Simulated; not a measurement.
# Al2O3 (R-3c): Ca_Al, q = −1, part 2 of 2

Wanted: the geometry of Ca_Al at charge −1 in Al2O3 (R-3c), and the states that it brings. We take a cell of 80 host atoms with 1 Al taken out and 1 Ca put in.

Plane-wave PAW DFT, PBEsol; relaxation and single points of a defect supercell at fixed charge in a uniform background.

So far: Starting point; Geometry, PBEsol.

### 3. Single point

Level of this step: plane-wave PAW DFT, PBEsol; single point of a charged defect supercell on the structure relaxed with PBEsol; PAW set soft_1.

The relaxed structure is kept and the sampling changed to a 2×2×2 shifted mesh. This run also reports how far each state near the gap is spread.

The sampling is now a 2×2×2 shifted mesh.

qm1.point/input.yaml reads:

```yaml
crystal:
  checkpoint: "../qm1.relax.run"
  host: checkpoint
total_charge: -1
basis:
  ecutwfc: 420
  xc_grid: 2
hamiltonian:
  xc: pbesol
  pseudopotentials: { kind: paw, paw: { folder: soft_1 }, xc_functional: pbe }
kpoints:
  mp_grid: { grid: [2, 2, 2], shift: [0.5, 0.5, 0.5] }
scf:
  occupations: { method: fermi_dirac, width: 0.01 }
  max_iter: 80
output:
  forces: true
  eigenvalues: true
  charged_corrections:
    epsilon: [3.29, 3.29, 3.26]
    static_epsilon: [9.66, 9.66, 11.75]
    defect_position: [0.426023, 0.426023, 0.426023]
  eigenstates: { localisation: true }
  populations: true
  band_densities: [{ bands: [v1, v1] }, { bands: [c1, c1] }]
  write_density: true
  write_potential: true
  volumetric_format: npy
checkpoint:
  read: "../qm1.relax.run"
  write: "../qm1.point.run"
  compress: false
  write_wavefunctions: false
  write_every: 100000
```

Launch:

```
dft run input.yaml --threads 4 --pin off --max-ram 7536MiB --backend cpu --events-out ev --progress --plain --runs-dir out
```

Numbers of over 12 decimals in the logs are rounded to 6 here.

The log of the run:

```text
[...]
Warning: at least one further symmetry operation maps every atom of the structure, as the run holds it, onto an atom to within 1.90e-5 (fractional), and is not used: to satisfy it, and what else the atoms miss by up to 2.00e-5, twice [...]
crystal.checkpoint: the structure is that of <dir>, a `relax` run, at its step 6: its result, under pbesol at a charge of -1 e; 80 atoms read, 0 with a starting moment; crystal.structure_sha256 for this input is
[...]
Crystal: 80 atoms, lattice volume = 684.717 Å³
Basis set: ecut = 420 eV, 13355 PW (Γ), exchange–correlation on 144×144×144 points (8 copies of the dense FFT grid, shifted against one another)
Bands: 276, of which v1, the nominal top of the filled ones, is band 196 counted from 1 (195 counted from 0)
Symmetry: 1 space group operations
[...]
k-points: 4 of 8 (time reversal used)
[...]
SCF iter   6: F=-45087.805135 eV  HF=-45087.805135 eV  |F-HF|=2.81e-9  |Δ(HF+E_count)|=   6.83e-8  Δρ=1.12e-6  dr2=6.82e-9  ethr=2.55e-11  ⟨swp⟩=6.0  Hψ=6005  notcnv=0
SCF 1 converged in 6 iterations: F = -45087.805135 eV  dr2 = 6.82e-9
[...]
SCF converged after 6 iterations
Free energy (F): -45087.805135 eV
[...]
Internal energy: -45087.805135 eV  (E = F + TS)
E sigma→0 (E₀):  -45087.805135 eV
Fermi energy:    11.048477 eV
[...]
--- Forces (eV/Å), atoms counted from 1 ---
  atom   1  Al     0.00012784    -0.00020007    -0.00289761
  atom   2  Ca     0.00051407    -0.00057307     0.02162124
  [... 15 atoms left out ...]
  atom  18  O     -0.00743697     0.00628236     0.00673660
  [... 1 atom left out ...]
  atom  20  O     -0.01107199     0.00271137    -0.01803742
  [... 4 atoms left out ...]
  atom  25  O      0.00862742     0.00348234     0.00726093
  atom  26  O      0.00829937     0.00990946    -0.01862058
  [... 6 atoms left out ...]
  atom  33  Al     0.00258966     0.00235603     0.00615957
  [... 13 atoms left out ...]
  atom  47  O     -0.00057134    -0.00925849     0.00595609
  [... 1 atom left out ...]
  atom  49  O      0.00313430    -0.01161954    -0.01983534
  [... 13 atoms left out ...]
  atom  63  Al     0.00026776    -0.00337628     0.00663388
  [... 17 atoms left out ...]
  max |Σ_I F_I| component: 1.03e-5 eV/Å
[...]
F Makov-Payne    = n/a  (the rows are of the electrons' constant alone; dft place-levels tells what screens the charge)
[...]
--- Band table (eV) ---
[...]
[... further k-points left out ...]
--- Löwdin populations: 80 sites ---
  site symbol       q [e]
     0     Al      1.8003
     1     Ca      8.1386
  [... 15 atoms left out ...]
    17      O      6.8504
  [... 1 atom left out ...]
    19      O      6.8956
  [... 4 atoms left out ...]
    24      O      6.8504
    25      O      6.8956
  [... 6 atoms left out ...]
    32     Al      1.7878
  [... 13 atoms left out ...]
    46      O      6.8504
  [... 1 atom left out ...]
    48      O      6.8956
  [... 13 atoms left out ...]
    62     Al      1.7878
  [... 17 atoms left out ...]
  spilling = 0.008435 (of n_electrons = 392.000000)
--- Band densities, each state counted as filled ---
  window                                       electrons  max residual (eV)  cut levels
  bands: [v1, v1]                               2.000000            5.7e-10           0
  bands: [c1, c1]                               2.000000             8.7e-5           0
```

It took 77 s on 4 threads of Arm Neoverse V1, shared host; peak memory 3.6 GiB; 5.1 min of CPU time.

Under PBEsol at a 2×2×2 shifted mesh the largest force component on this structure is 0.02 eV/Å.

States next to the filling edge at the first k-point, on the run's own zero (eigenstates.tsv). The participation number counts the atoms that a state is spread over, of 80; bands count from 0.

| spin | band | energy (eV) | occupation | participation | largest share on | share |
| --- | --- | --- | --- | --- | --- | --- |
| both | 190 | 7.557 | 2.00 | 22.0 | O26 | 0.10 |
| both | 191 | 7.606 | 2.00 | 39.1 | O47 | 0.06 |
| both | 192 | 7.614 | 2.00 | 20.5 | O18 | 0.11 |
| both | 193 | 7.786 | 2.00 | 15.4 | O18 | 0.13 |
| both | 194 | 7.984 | 2.00 | 14.3 | O20 | 0.12 |
| both | 195 | 8.037 | 2.00 | 15.1 | O20 | 0.11 |
| both | 196 | 14.060 | 0.00 | 78.1 | O38 | 0.02 |
| both | 197 | 15.525 | 0.00 | 77.6 | O38 | 0.02 |
| both | 198 | 16.051 | 0.00 | 6.4 | Ca2 | 0.38 |
| both | 199 | 16.133 | 0.00 | 4.5 | Ca2 | 0.46 |
| both | 200 | 16.139 | 0.00 | 4.5 | Ca2 | 0.46 |

Under PBEsol at the first k-point of a 2×2×2 shifted mesh, the highest filled state is spread over 15 of 80 atoms, and the lowest empty one, 6.02 eV above it, is spread over 78 of 80 atoms.

Valence electrons by atom (Löwdin), nearest atoms first, with the excess over far atoms of the same element, which can also hold differences between inequivalent host sites (the log counts sites from 0):

| atom | distance from the centre (Å) | electrons | excess |
| --- | --- | --- | --- |
| Ca2 | 0.26 | 8.139 | - |
| O47 | 2.09 | 6.850 | 0.072 |
| O25 | 2.09 | 6.850 | 0.072 |
| O18 | 2.10 | 6.850 | 0.072 |
| O26 | 2.15 | 6.896 | 0.117 |
| O20 | 2.15 | 6.896 | 0.117 |
| O49 | 2.16 | 6.896 | 0.117 |
| Al1 | 2.58 | 1.800 | 0.049 |

Smooth density of the highest filled band in the ac plane at fractional y = 0.426, through the centre, with atoms of Ca and O and Al within 0.45 Å of it.

Ten steps, logarithmic in the rise over the least value, from '_' (0.00 Å⁻³) to '@' (0.13 Å⁻³), each cell a mean:
```
________________________________________..________________
______________....______________________....______________
______________......______________________..______________
________......__....______________________________________
______..--====::__________......__________________________
______::++####++..______..::::::..__________________..::::
....__..==##@@##..::..__::====::::..________________..::--
..::::__::++##**%%##++::..--++--....______..::..______..::
__....____....++@@@@##++::..::--..__________....__________
______________--**%%##++--____....________________________
______________..::==++==::________________________________
________..__________::====--__....________________________
________..::......__--******==..::..____....______________
________..::::::::....==++****--::::..__..::..____________
__________::::::::::..__--**##++::::::....::::..__________
____________......::..__..::====........____....__________
________________________::--::..__________________________
________________________::++**++::..______________________
________________..______::==**##++::______....____________
....________......::____::++####==::..____::--::__________
__..________..::::::::__..--**##**--______..----..________
______________........____..--++++==..______......________
______________________________..::::..____________________
__________________________________________________________
```
Columns run along a (10.3 Å), rows up along c (10.3 Å). Atoms in or near the plane, at fractional coordinates: Ca at (0.44, 0.44), O at (0.03, 0.22), O at (0.28, 0.13), Al at (0.42, 0.93), O at (0.03, 0.72), O at (0.25, 0.66), Al at (0.93, 0.43), O at (0.53, 0.21), O at (0.78, 0.13), Al at (0.92, 0.93), O at (0.53, 0.72), O at (0.78, 0.62).

Smooth density of the lowest empty band in the ac plane at fractional y = 0.426, through the centre, with atoms of Ca and O and Al within 0.45 Å of it.

Ten steps, logarithmic in the rise over the least value, from '0' (0.02 × 1e-2 Å⁻³) to '9' (2.30 × 1e-2 Å⁻³), each cell a mean:
```
65454322355556655443113565556
55444321245545665443111355445
55433432235655665445432145555
55433333445566676555654334555
45432123455444566655666554333
42332022245425534555455565235
86233157535427985454134355337
87424247843544897344268744425
34234424651454355245448973442
43345542230356543456645773355
55445554102146766666655332455
65444444314545676665455654566
65433212233564466654213565566
65433111134556535554211366545
66543322234555533555432256655
66554443344443212456654445666
56655554444421012455666554434
43454434445412312444445565236
96244213334425762343134345338
88524337852323786234168844425
35324426985132366334348983343
43345543575134311135534773355
55555554332355543344554332456
65555444554566654443345555566
```
Columns run along a (10.3 Å), rows up along c (10.3 Å). Atoms in or near the plane, at fractional coordinates: Ca at (0.44, 0.44), O at (0.03, 0.22), O at (0.28, 0.13), Al at (0.42, 0.93), O at (0.03, 0.72), O at (0.25, 0.66), Al at (0.93, 0.43), O at (0.53, 0.21), O at (0.78, 0.13), Al at (0.92, 0.93), O at (0.53, 0.72), O at (0.78, 0.62).

Valence density in the ac plane at fractional y = 0.426, through the centre, with atoms of Ca and O and Al within 0.45 Å of it. It is the smooth field of the valence electrons, not physical close to the nuclei.

Values in e/Å³, 13 rows by 16 columns, each cell a mean:
```
0.2 0.1 0.1 0.4 0.5 0.2 0.1 0.1 0.2 0.1 0.2 0.4 0.4 0.2 0.1 0.1
0.2 0.2 0.1 0.3 0.6 0.4 0.2 0.1 0.2 0.2 0.1 0.3 0.7 0.4 0.2 0.1
0.4 0.1 0.2 0.3 0.3 0.2 0.3 0.6 0.3 0.1 0.1 0.2 0.2 0.2 0.3 0.7
2.6 0.5 0.3 1.5 2.0 0.4 0.3 1.8 2.6 0.5 0.2 0.6 1.1 0.4 0.3 1.8
1.4 0.9 0.2 0.8 2.7 1.2 0.2 0.4 1.6 1.0 0.2 0.6 3.2 2.2 0.3 0.4
0.1 0.2 0.1 0.1 0.3 0.5 0.4 0.1 0.1 0.2 0.1 0.1 0.6 1.3 0.5 0.1
0.1 0.1 0.2 0.3 0.2 0.8 3.5 2.5 0.3 0.1 0.1 0.3 0.2 0.2 0.2 0.1
0.2 0.2 0.2 0.5 0.6 0.4 2.6 5.2 1.7 0.1 0.1 0.5 0.7 0.3 0.1 0.1
0.2 0.1 0.1 0.2 0.4 0.3 0.2 0.9 0.7 0.1 0.1 0.2 0.4 0.3 0.3 0.3
1.3 0.2 0.1 0.3 0.4 0.2 0.3 1.1 0.9 0.2 0.1 0.3 0.4 0.2 0.4 1.4
2.9 1.0 0.2 0.8 2.6 1.1 0.3 1.3 3.4 1.0 0.2 0.8 2.7 1.1 0.2 1.1
0.4 0.5 0.2 0.3 1.8 2.2 0.4 0.2 0.7 0.7 0.2 0.3 1.9 2.2 0.4 0.1
0.1 0.1 0.1 0.2 0.2 0.4 0.3 0.1 0.1 0.1 0.1 0.1 0.2 0.5 0.3 0.1
```
Columns run along a (10.3 Å), rows up along c (10.3 Å). Atoms in or near the plane, at fractional coordinates: Ca at (0.44, 0.44), O at (0.03, 0.22), O at (0.28, 0.13), Al at (0.42, 0.93), O at (0.03, 0.72), O at (0.25, 0.66), Al at (0.93, 0.43), O at (0.53, 0.21), O at (0.78, 0.13), Al at (0.92, 0.93), O at (0.53, 0.72), O at (0.78, 0.62).

From the caveats of place-levels on the PBEsol run of this state at a 2×2×2 shifted mesh, each cut to its opening words:

- charge −1: it parts from the run at its places by a charge that spreads by about 2.2 Å along one vector (1.4 Å or more is wide), by its potential at epsilon [3.29, 3.29, [...]
- charge −1: its alignment with the host at atomic sites is doubtful: the mean over the far sites moves by -0.0741 eV from their farther parts to their nearer, more than [...]
- charge −1: its displacements don't fall off away from the defect: farther atoms stand 0.015 Å off the host's places

### 4. Summary of results

```yaml
charge: −1
total_moment: none, the run has no spin polarisation
energy_gained_in_the_first_finished_relaxation_of_this_state_as_set_up: 6.51 eV, from the randomly displaced start
largest_displacement_from_the_ideal_sites: 0.31 Å
neighbours_of_ca2: O 2.06, O 2.06, O 2.06, O 2.28, O 2.28, O 2.28 Å
move_of_ca2_off_its_site: 0.25 Å
highest_filled_state_at_the_first_k_point: spread over 15 of 80 atoms
lowest_empty_state_at_the_first_k_point: 6.02 eV above it, spread over 78 of 80 atoms
```

In words: At charge −1 the cell relaxes by 6.51 eV from its start (a figure that depends in part on that start) in its first finished relaxation; after the last one (PBEsol) atoms stand up to 0.31 Å from the ideal sites; at the first k-point the highest filled state is spread over 15 of 80 atoms and the lowest empty one lies 6.02 eV above it. place-levels (PBEsol) holds charge −1 at 0 μB, and puts (0/−1) at 0.54 eV above the valence top, with a gap of 6.04 eV. The energy fell by 6.508 eV from the randomly displaced start; against the sites as typed, O49 ends farthest off, by 0.31 Å, once the mean shift is taken out. Against a neutral run at the same places, place-levels reads the difference in charge as wide (2.24 Å where it is widest against the cell, wide from 1.36 Å); the carrier so read can be that of either run. Limits: PBEsol makes the gap too small and tends to spread out bound carriers.

[Logs are printed without paths, hosts, clocks, repeated set-up lines and the standing remarks that a program may print on its own settings, such as how far it seeks lower states.]

[Hosts, paths, dates, database ids (printed as entryN), source tags and the programs' standing remarks are cut or masked in the printed files.]

[A defect's name tells the site on which it was built; relaxed atoms can leave that site.]

[For some hosts the program warned that the k-mesh of the response run may be too coarse for force constants and the static dielectric constant; such warnings are not shown here.]
